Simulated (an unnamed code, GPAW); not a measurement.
# Bands by layer and vacuum level of the (001) face of WSi2 (12-atom slab)

Aim: the bands that angle-resolved photoemission would see on the (001) face of WSi2 (12-atom slab), and the vacuum level. Spin–orbit coupling is left out of the bands unless a step names it.

Program: the unnamed code and GPAW 26.7.0. Level of theory: DFT, PBE, plane-wave PAW, default files, scalar-relativistic. Results are calculated unless marked as measured.

This is a report of a sequence of runs, with most program output left out.

## 1. The structure

The structure is tetragonal, space group I4/mmm (No. 139). The conventional cell has a = 3.214 Å, b = 3.214 Å, c = 7.830 Å, α = 90.00°, β = 90.00°, γ = 90.00°. W has 10 Si at 2.62 Å nearest. Si has 5 Si at 2.59 to 2.63 Å and 5 W at 2.62 Å nearest. Farther neighbours are not listed.

## 2. The crystal that the slab is cut from

The crystal itself, as given and without relaxation, is the reference for what the surface changes.

Input file input.yaml:

```yaml
crystal:
  lattice:
    - [-1.6069, 1.6069, 3.91495]
    - [1.6069, -1.6069, 3.91495]
    - [1.6069, 1.6069, -3.91495]
  atoms:
    - { symbol: W, position: [0.0, 0.0, 0.0] }
    - { symbol: Si, position: [0.6653, 0.6653, 0.0] }
    - { symbol: Si, position: [0.3347, 0.3347, 0.0] }
kpoints:
  mp_grid: { grid: [10, 10, 10] }
scf:
  occupations: { method: fermi_dirac, width: 0.05 }
  n_extra_bands: 4
hamiltonian:
  xc: pbe
  pseudopotentials: { kind: paw }
output:
  forces: true
  stress: true
```

Command:

```bash
$ dft run input.yaml --threads 8 --pin off --max-ram 24576MiB --backend cpu --events-out ev --progress --plain --runs-dir out
```

Run time: 0.56 s. Hardware: 8 threads of Arm Neoverse V2, shared host; peak memory 0.4 GiB; 3.2 s of CPU time.

This step gave:

```
free energy             : -11657.4535 eV
energy at zero smearing : -11657.4518 eV
smearing term TS        : 0.003318 eV
Fermi energy            : 16.75 eV
symmetry operations     : 16
pressure                : 3.300 GPa
```

At this lattice the functional leaves a pressure of 3.3 GPa, which widens the bands against the functional's own equilibrium.

The run ends at a pressure of 3.30 GPa, with forces up to 0.043 eV/Å.

## 3. Relaxation

System of this step: Si2W. The cell holds 12 atoms: 8 Si and 4 W. Its edges and angles: a = 3.214 Å, b = 3.214 Å, c = 30.333 Å, α = 90.0°, β = 90.0°, γ = 90.0°. It derives from Si2W. How the cell was made: stoichiometric; both faces alike. Regions: L1, 1 atom (1 Si); L2, 1 atom (1 W); L3, 1 atom (1 Si); mid, 2 atoms (2 Si); rest, 7 atoms (4 Si and 3 W). Vacuum lies along c.

Levels and vacuum steps follow bond lengths, so the atoms are relaxed first. 4 atoms are held to stand for the bulk.

Input file input.yaml:

```yaml
crystal:
  lattice:
    - [3.2138, 0.0, 0.0]
    - [0.0, 3.2138, 0.0]
    - [0.0, 0.0, 30.33341494]
  atoms:
    - { symbol: Si, position: [0.5, 0.5, 0.736264446] }
    - { symbol: W, position: [1.0, 1.0, 0.693595908] }
    - { symbol: Si, position: [0.5, 0.5, 0.65092737] }
    - { symbol: Si, position: [1.0, 1.0, 0.607200507] }
    - { symbol: W, position: [0.5, 0.5, 0.564531969] }
    - { symbol: Si, position: [1.0, 1.0, 0.521863431] }
    - { symbol: Si, position: [0.5, 0.5, 0.478136569] }
    - { symbol: W, position: [1.0, 1.0, 0.435468031] }
    - { symbol: Si, position: [0.5, 0.5, 0.392799493] }
    - { symbol: Si, position: [1.0, 1.0, 0.34907263] }
    - { symbol: W, position: [0.5, 0.5, 0.306404092] }
    - { symbol: Si, position: [1.0, 1.0, 0.263735554] }
kpoints:
  mp_grid: { grid: [10, 10, 1] }
scf:
  occupations: { method: fermi_dirac, width: 0.05 }
  n_extra_bands: 11
hamiltonian:
  xc: pbe
  pseudopotentials: { kind: paw }
output:
  forces: true
  write_potential: true
  volumetric_format: []
relax:
  f_tol: 0.03
  max_steps: 45
  constraints: [{ sites: [4, 5, 6, 7] }]
```

Run time: 9.3 s. Hardware: 8 threads; peak memory 1.2 GiB; 68 s of CPU time.

Step by step:

| step | energy less that of the first step (eV) | largest force component (eV/Å) |
| --- | --- | --- |
| 1 | 0.0000 | 0.5156 |
| 2 | -0.0255 | 0.0928 |
| 3 | -0.0263 | 0.0160 |

Forces are held to the 16 operations that the run works with; a distortion that breaks them can't arise in this run.

The atoms that moved most (Å):

| atom | dx | dy | dz | length |
| --- | --- | --- | --- | --- |
| Si4 | 0.000 | 0.000 | 0.036 | 0.036 |
| Si9 | 0.000 | 0.000 | -0.036 | 0.036 |
| Si3 | 0.000 | 0.000 | 0.017 | 0.017 |
| Si10 | 0.000 | 0.000 | -0.017 | 0.017 |
| Si12 | 0.000 | 0.000 | 0.012 | 0.012 |
| Si1 | 0.000 | 0.000 | -0.012 | 0.012 |

Numbers from this step:

```yaml
free_energy: -46626.6002 eV
energy_at_zero_smearing: -46626.5834 eV
smearing_term_ts: 0.03368 eV
fermi_energy: 6.437 eV
work_function_upper_face: 4.492 eV
work_function_lower_face: 4.492 eV
```

The relaxation ends 2.2 meV an atom lower, with a largest force component of 0.016 eV/Å on the free atoms.

## 4. Layer-resolved bands, DOS and potential

The main run: bands along the zone's path, each state's share in the top and middle regions, the DOS and the planar potential.

Input file input.yaml:

```yaml
crystal:
  lattice:
    - [3.2138, 0.0, 0.0]
    - [0.0, 3.2138, 0.0]
    - [0.0, 0.0, 30.33341494]
  atoms:
    - { symbol: Si, position: [0.5, 0.5, 0.7358604115] }
    - { symbol: W, position: [1.0, 1.0, 0.6934618799] }
    - { symbol: Si, position: [0.5, 0.5, 0.6514808767] }
    - { symbol: Si, position: [1.0, 1.0, 0.6083963848] }
    - { symbol: W, position: [0.5, 0.5, 0.564531969] }
    - { symbol: Si, position: [1.0, 1.0, 0.521863431] }
    - { symbol: Si, position: [0.5, 0.5, 0.478136569] }
    - { symbol: W, position: [1.0, 1.0, 0.435468031] }
    - { symbol: Si, position: [0.5, 0.5, 0.3916036152] }
    - { symbol: Si, position: [1.0, 1.0, 0.3485191233] }
    - { symbol: W, position: [0.5, 0.5, 0.3065381201] }
    - { symbol: Si, position: [1.0, 1.0, 0.2641395885] }
kpoints:
  mp_grid: { grid: [12, 12, 1] }
scf:
  occupations: { method: fermi_dirac, width: 0.05 }
  n_extra_bands: 11
hamiltonian:
  xc: pbe
  pseudopotentials: { kind: paw }
output:
  forces: true
  write_potential: true
  volumetric_format: []
  dos:
    projected: true
    de: 0.05
    e_range: [-30, 12]
    method: { smearing: { sigma: 0.15, scheme: gaussian } }
  eigenstates:
    kpoints:
      - [0.5, 0.5, 0.0]
      - [0.46428571, 0.46428571, 0.0]
      - [0.42857143, 0.42857143, 0.0]
      - [0.39285714, 0.39285714, 0.0]
      - [0.35714286, 0.35714286, 0.0]
      - [0.32142857, 0.32142857, 0.0]
      # [... 26 more points ...]
      - [0.5, 0.4, 0.0]
      - [0.5, 0.45, 0.0]
    e_range: [-8.0, 4.0]
    unfold:
      supercell_matrix: [[1, 0, 0], [0, 1, 0], [0, 0, 1]]
      layers:
        axis: 3
        edges: [0.132272, 0.370061, 0.394077, 0.605923, 0.629938, 0.867727]
```

It took 12 s on 8 threads; peak memory 1.3 GiB; 86 s of CPU time.

Numbers from this step:

| Quantity | Value |
| --- | --- |
| free energy | -46626.6023 eV |
| energy at zero smearing | -46626.5844 eV |
| smearing term TS | 0.03568 eV |
| Fermi energy | 6.414 eV |
| zero of energy | Fermi level |
| share of occupied states in no projected shell | 0.017 of the occupied states in the window |
| DOS at the Fermi level | 4.489 states/eV/cell |
| work function, upper face | 4.514 eV |
| work function, lower face | 4.514 eV |

A(k,E), total over k along the path and E. Zero: Fermi level.

Ten even steps from '0' (0.1 eV⁻¹) to '9' (11.6 eV⁻¹), each cell a mean:
```
01533312343223242312212555555566510
22243112122233323220034000212221122
00123331111212022333420000022123100
00001210333433532111100000001210000
00111004110026773321100000000000000
22211220001144345222233100012222222
00000011111341213532223686554200000
00001221112522122332112112300120000
00221000035211111133110000030002200
55210112543222222334410110003000255
33335566443457665556897434653545433
33455543332343434332235787667553233
01234455434444343311112232111434310
66554101233443334012000101222353356
23432322124200001300211222200014332
01110000440000000122221000123455300
22221246311000000021011000002100332
13223431001111111102001211220000031
62224311100011111111111121012222236
54310000000000000001100122221000135
13111111110000000000111000000002331
00210000000111111110110000001221200
```
Columns: k along the path (Å⁻¹) from 0 to 3.34; rows upwards: E (eV) from -7.7 to 2.86.

A(k,E), top over k along the path and E. Zero: Fermi level.

Ten even steps from '_' (0.03 eV⁻¹) to '@' (3.08 eV⁻¹), each cell a mean:
```
__..====----..::------::::::::--..::......__::++======++++++****++..__
--::::--::............::------::--::..__..====______....::::::....----
____..::::--::....::......::__::::========..__________....__::::..____
________......__++++++**==--++--::..__..__________________::..________
____..::..__..++....__..--##@@%%==----::::____________________....____
----::..::====______....--++--==++::::--==++++........::--==--::::----
____________..........::++......====::::::::++@@@@@@@@%%##--__________
________::==--::::..::**--::..::::++==..........__....____--==________
____--==::________::++::............====....__________________==--____
++++::______....==----::::::::::------====..........____..______::++++
----::::----====--==----==++++++======++##@@%%++++++##++::------------
::::----------::::--::--::..::..::::::..::::==******==++##++==--::::::
__..::----++##%%##==++--------------........::::::::......::::----..__
@@%%####++::......::::------::----__::--__________....::::::==--++%%@@
--====--::::::......--..__________--____--....::::::..______..======--
__....__________::--________________--::--::..______..::--++####--____
::::........--++--....______________....__::..__________--::____::--::
..::::::::--::____....::::::::::::::....____........::::__________....
--....::----::..............::........____..........__............::--
----::..______________________________..______..----::..__________::--
__..................____________________..__..________________::::..__
____....________________________________....____________..----....____
```
Columns: k along the path (Å⁻¹) from 0 to 3.34; rows upwards: E (eV) from -7.7 to 2.86.

A(k,E), middle over k along the path and E. Zero: Fermi level.

Values in eV⁻¹, 12 rows by 16 columns, each cell a mean:
```
1.1 2.1 1.1 1.5 1.8 1.4 1.6 1.6 1.3 1.2 2.0 1.8 2.1 2.2 2.1 1.1
0.3 1.0 1.8 0.7 0.7 1.2 1.2 1.3 1.2 1.6 0.2 0.1 0.7 1.1 0.9 0.3
0.5 0.5 0.4 0.7 0.6 0.8 2.4 1.5 1.0 0.4 0.1 0.1 0.1 0.2 0.6 0.5
0.3 0.2 0.3 0.4 0.6 2.1 1.2 1.8 1.6 1.0 1.5 1.7 0.3 0.3 0.1 0.3
0.3 0.4 0.2 0.3 2.0 1.2 0.7 0.9 1.2 1.0 0.6 0.4 1.3 0.2 0.3 0.3
2.3 1.8 2.5 3.2 2.1 1.9 2.4 2.3 3.0 3.4 1.6 0.9 1.8 2.3 2.2 2.4
1.6 2.5 2.6 1.9 1.6 2.3 2.7 2.3 1.7 1.5 2.8 3.2 2.5 2.7 2.2 1.5
1.4 1.3 0.9 0.8 1.7 2.0 1.3 1.4 0.8 0.7 0.8 1.2 1.0 1.5 1.5 1.4
0.4 0.9 0.8 1.7 1.6 0.1 0.1 0.3 0.9 0.9 0.7 0.5 0.9 0.9 1.2 0.4
1.2 1.2 1.7 1.4 0.5 0.4 0.3 0.4 0.8 0.5 1.0 1.1 0.9 0.3 0.3 1.1
2.6 1.2 0.6 0.3 0.1 0.1 0.1 0.1 0.3 0.7 0.6 0.9 1.1 1.3 1.4 2.6
0.7 0.9 0.6 0.5 0.6 0.6 0.6 0.6 0.5 0.7 0.3 0.1 0.1 0.2 0.9 0.8
```
Columns: k along the path (Å⁻¹) from 0 to 3.34; rows upwards: E (eV) from -7.7 to 2.86.

Peaks of A(k,E) at the labelled points: for each region the eleven nearest the zero at most, each over 6 % of that point's highest, and the highest may be left out; weight and spread sum the levels within three half widths or 0.3 eV, so near peaks share levels. Peaks of the spectral function, the first 40 of 88 rows:

| point | weight on | E (eV) | A (1/eV) | weight near the peak | rms spread of levels (eV) |
| --- | --- | --- | --- | --- | --- |
| M | total | -6.06 | 11.47 | 4 | 0.056 |
| M | total | -5.24 | 8.256 | 2 | 0 |
| M | total | -3.76 | 17.05 | 6 | 0.064 |
| M | total | -2.7 | 8.323 | 2 | 0 |
| M | total | -2.1 | 8.931 | 2 | 0 |
| M | total | -1.78 | 11.17 | 4 | 0.059 |
| M | total | -1.68 | 11.06 | 4 | 0.059 |
| M | total | 0.26 | 7.956 | 2 | 0 |
| M | total | 2.16 | 8.082 | 2 | 0 |
| M | top | -6.12 | 1.664 | 0.566 | 0.056 |
| M | top | -6.06 | 1.73 | 0.566 | 0.056 |
| M | top | -5.24 | 2.209 | 0.539 | 0 |
| M | top | -3.76 | 7.012 | 2.192 | 0.055 |
| M | top | -2.7 | 1.474 | 0.341 | 0 |
| M | top | -2.1 | 2.423 | 0.54 | 0 |
| M | top | -1.78 | 3.567 | 1.038 | 0.052 |
| M | top | 0.26 | 2.259 | 0.568 | 0 |
| M | top | 2.16 | 2.252 | 0.558 | 0 |
| M | middle | -6.14 | 6.351 | 2.735 | 0.136 |
| M | middle | -6.06 | 6.388 | 2.268 | 0.056 |
| M | middle | -5.24 | 1.59 | 0.366 | 0 |
| M | middle | -3.88 | 4.607 | 1.374 | 0.055 |
| M | middle | -2.7 | 5.274 | 1.298 | 0 |
| M | middle | -2.1 | 3.592 | 0.812 | 0 |
| M | middle | -1.66 | 5.875 | 1.637 | 0.044 |
| M | middle | 0.26 | 2.83 | 0.71 | 0 |
| M | middle | 2.16 | 3.311 | 0.817 | 0 |
| Γ | total | -3.16 | 5.828 | 3 | 0.127 |
| Γ | total | -2.84 | 5.181 | 1 | 0 |
| Γ | total | -2.52 | 9.228 | 3 | 0.139 |
| Γ | total | -2.14 | 14.41 | 4 | 0.038 |
| Γ | total | -1.5 | 8.388 | 2 | 0 |
| Γ | total | -0.46 | 8.201 | 2 | 0 |
| Γ | total | 0.34 | 8.7 | 2 | 0 |
| Γ | total | 0.86 | 16.36 | 6 | 0.085 |
| Γ | total | 1.32 | 8.792 | 2 | 0 |
| Γ | total | 2.32 | 9.535 | 3 | 0.053 |
| Γ | total | 2.84 | 4.314 | 1 | 0 |
| Γ | top | -3.3 | 1.914 | 0.999 | 0.134 |
| Γ | top | -2.84 | 0.871 | 0.164 | 0 |

The DOS has structure finer than the step of the table below, so its rows give means over 1 eV, whole bins alone (the curve runs from -15.5 to 2.67 eV). Peaks (eV: height): total -9.0: 4.58, -4.5: 6.49, -2.2: 16.4, -0.3: 6.21; W 5d -2.2: 8.72, -0.2: 4.03; Si 3p -5.9: 2.36, -4.5: 3.21, -2.2: 6.55, 0.4: 2.26; Si 3s -10.8: 1.07, -9.0: 2.36, -8.0: 1.54, -7.3: 1.19; W 6s -12.3: 0.295, -10.0: 0.302, -4.5: 0.364, 2.5: 0.360.

* holds the states left over by the projection beside any projected weight of its own. DOS against E, zero at the Fermi level; means over each step; values in states/eV/cell:

| E (eV) | total | W 5d | Si 3p | Si 3s | W 6s | W 6p* |
| --- | --- | --- | --- | --- | --- | --- |
| -15 | 0 | 0 | 0 | 0 | 0 | 0 |
| -14 | 0.0805 | 1.8e-4 | 0.00493 | 0.0444 | 0.0306 | 2.0e-4 |
| -13 | 0.745 | 0.00641 | 0.124 | 0.395 | 0.213 | 0.00543 |
| -12 | 1.33 | 0.0384 | 0.357 | 0.678 | 0.239 | 0.0189 |
| -11 | 1.72 | 0.114 | 0.554 | 0.808 | 0.218 | 0.0284 |
| -10 | 2.67 | 0.310 | 0.823 | 1.27 | 0.224 | 0.0477 |
| -9 | 3.68 | 0.723 | 0.942 | 1.81 | 0.136 | 0.0651 |
| -8 | 2.93 | 0.693 | 0.918 | 1.19 | 0.0897 | 0.0373 |
| -7 | 2.56 | 0.666 | 1.05 | 0.707 | 0.109 | 0.0281 |
| -6 | 3.65 | 0.919 | 1.89 | 0.573 | 0.209 | 0.0586 |
| -5 | 4.56 | 1.45 | 2.14 | 0.640 | 0.247 | 0.0876 |
| -4 | 5.56 | 2.17 | 2.50 | 0.499 | 0.244 | 0.148 |
| -3 | 8.81 | 4.45 | 3.42 | 0.532 | 0.140 | 0.266 |
| -2 | 10.8 | 5.97 | 4.09 | 0.340 | 0.0606 | 0.365 |
| -1 | 3.96 | 2.31 | 1.16 | 0.359 | 0.0223 | 0.115 |
| 0 | 5.39 | 3.05 | 1.63 | 0.434 | 0.0630 | 0.214 |
| 1 | 3.18 | 1.22 | 1.38 | 0.377 | 0.0600 | 0.143 |
| 2 | 5.95 | 2.90 | 1.89 | 0.591 | 0.172 | 0.389 |

This run's widths, added to any smearing of the DOS itself: Gaussian 0.45 eV, Lorentzian 0.2 eV plus 0.03 an eV of depth. Table of intensity by binding energy, zero at the Fermi level; values in % of the maximum within 13 eV:

| binding energy (eV) | 21.2 eV | 40.8 eV | 1253.6 eV | 1486.7 eV | 8047.8 eV |
| --- | --- | --- | --- | --- | --- |
| -1 | 1.85 | 2.02 | 1.85 | 1.85 | 1.85 |
| 0 | 29.0 | 33.1 | 27.6 | 27.6 | 27.4 |
| 1 | 35.6 | 38.6 | 36.0 | 35.9 | 35.7 |
| 2 | 85.2 | 87.1 | 84.1 | 84.1 | 83.8 |
| 3 | 61.3 | 61.6 | 63.1 | 62.9 | 63.4 |
| 4 | 32.8 | 37.0 | 35.0 | 34.6 | 35.0 |
| 5 | 23.1 | 27.3 | 26.4 | 25.9 | 26.4 |
| 6 | 15.6 | 17.6 | 19.6 | 19.2 | 19.6 |
| 7 | 11.1 | 12.9 | 15.4 | 15.0 | 15.3 |
| 8 | 11.6 | 15.1 | 18.1 | 17.6 | 17.7 |
| 9 | 10.8 | 14.1 | 19.7 | 19.1 | 19.7 |
| 10 | 5.78 | 7.91 | 12.9 | 12.4 | 13.6 |
| 11 | 2.23 | 3.64 | 7.50 | 7.19 | 8.42 |
| 12 | - | 2.00 | 5.14 | 4.92 | 6.27 |
| 13 | - | 1.03 | 3.01 | 2.89 | 4.09 |
| 14 | - | 0.404 | 0.928 | 0.897 | 1.22 |
| 15 | - | 0.240 | 0.395 | 0.383 | 0.458 |

Maxima picked by a test of local sharpness, so broad peaks and shoulders can be missing; peaks within 0.45 eV of a curve's cut are left out. Valence peaks, by row:

| photon energy (eV) | binding energy (eV) | height (% of the maximum within 13 eV) | main shell | its share (%) |
| --- | --- | --- | --- | --- |
| 21.2 | 9.15 | 11.03 | W 5d | 90.62 |
| 21.2 | 2.3 | 100 | W 5d | 97.68 |
| 21.2 | 0.4 | 48.53 | W 5d | 97.99 |
| 40.8 | 9.15 | 14.36 | W 5d | 67.37 |
| 40.8 | 7.85 | 15.37 | W 5d | 72.58 |
| 40.8 | 2.25 | 100 | W 5d | 93.44 |
| 40.8 | 0.4 | 55.18 | W 5d | 91.28 |
| 1254 | 9.15 | 20.17 | Si 3s | 46.67 |
| 1254 | 7.95 | 18.17 | W 5d | 55.24 |
| 1254 | 2.3 | 100 | W 5d | 92 |
| 1254 | 0.4 | 46.84 | W 5d | 91.91 |
| 1487 | 9.15 | 19.52 | W 5d | 48.62 |
| 1487 | 7.95 | 17.63 | W 5d | 57.5 |
| 1487 | 2.3 | 100 | W 5d | 93.07 |
| 1487 | 0.4 | 46.76 | W 5d | 92.86 |
| 8048 | 9.15 | 20.18 | W 5d | 47.8 |
| 8048 | 8 | 17.72 | W 5d | 57.37 |
| 8048 | 2.3 | 100 | W 5d | 94.77 |
| 8048 | 0.4 | 46.35 | W 5d | 94.1 |

From the Fermi level. The planar mean, electrostatic potential by z:

| z (Å) | planar mean, electrostatic potential (eV) |
| --- | --- |
| 0 | 4.51 |
| 1 | 4.51 |
| 2 | 4.51 |
| 3 | 4.51 |
| 4 | 4.51 |
| 5 | 4.50 |
| 6 | 4.33 |
| 7 | 1.86 |
| 8 | -10.6 |
| 9 | -14.1 |
| 10 | -11.2 |
| 11 | -8.86 |
| 12 | -10.9 |
| 13 | -14.6 |
| 14 | -10.7 |
| 15 | -8.23 |
| 16 | -11.0 |
| 17 | -15.2 |
| 18 | -10.1 |
| 19 | -8.23 |
| 20 | -11.0 |
| 21 | -15.4 |
| 22 | -10.9 |
| 23 | -1.70 |
| 24 | 4.07 |
| 25 | 4.49 |
| 26 | 4.51 |
| 27 | 4.51 |
| 28 | 4.51 |
| 29 | 4.51 |
| 30 | 4.51 |

Shapes are the site's partial DOS without matrix elements, which overweights lines from ligand s bands. The intensity by emission energy less the core level's binding energy, zero at the Fermi level; read off at these points; values in % of the unpolarised maximum:

| emission energy less the core level's binding energy (eV) | Si K-beta | Si K-beta, E along x | Si K-beta, E along y | Si K-beta, E along z | Si L2,3 | W L-beta5 |
| --- | --- | --- | --- | --- | --- | --- |
| -15.0 | 0.903 | 0.886 | 0.886 | 0.937 | 1.25 | 7.39 |
| -14.0 | 1.64 | 1.61 | 1.61 | 1.71 | 4.58 | 9.13 |
| -13.0 | 4.31 | 4.30 | 4.30 | 4.31 | 21.4 | 11.5 |
| -12.0 | 8.79 | 9.12 | 9.12 | 8.13 | 35.8 | 14.9 |
| -11.0 | 13.6 | 13.9 | 13.9 | 13.0 | 45.4 | 19.4 |
| -10.0 | 19.2 | 17.7 | 17.7 | 22.3 | 70.1 | 25.0 |
| -9.0 | 22.2 | 17.5 | 17.5 | 31.8 | 96.5 | 31.5 |
| -8.0 | 23.8 | 20.4 | 20.4 | 30.7 | 69.1 | 38.6 |
| -7.0 | 28.2 | 27.6 | 27.6 | 29.5 | 40.6 | 47.1 |
| -6.0 | 43.1 | 44.4 | 44.4 | 40.4 | 35.0 | 57.9 |
| -5.0 | 50.3 | 51.5 | 51.5 | 48.0 | 35.4 | 71.5 |
| -4.0 | 58.9 | 63.3 | 63.3 | 50.2 | 28.1 | 86.5 |
| -3.0 | 77.3 | 81.1 | 81.1 | 69.8 | 29.1 | 98.0 |
| -2.4 | 99.7 | 107 | 107 | 85.3 | 26.8 | 100.0 |
| -2.3 | 99.2 | 107 | 107 | 83.5 | 25.2 | 99.8 |
| -2.0 | 84.9 | 92.5 | 92.5 | 69.9 | 19.6 | 98.4 |
| -1.0 | 33.8 | 29.7 | 29.7 | 41.9 | 20.7 | 86.0 |
| 0.0 | 19.3 | 12.1 | 12.1 | 31.6 | 8.51 | 67.0 |
| 1.0 | 3.67 | 3.11 | 3.11 | 4.59 | 0.354 | 48.1 |

(Part 1 of 2 ends here.)

[Logs are printed without paths, hosts, clocks, repeated set-up lines and the standing remarks that a program may print on its own settings, such as how far it seeks lower states.]

[Hosts, paths, dates, database ids (printed as entryN), source tags and the programs' standing remarks are cut or masked in the printed files.]

[Maps of the electrostatic potential energy from the unnamed code leave out the sawtooth potential of an applied field or a dipole correction, so their vacuum need not be flat; work functions include it.]
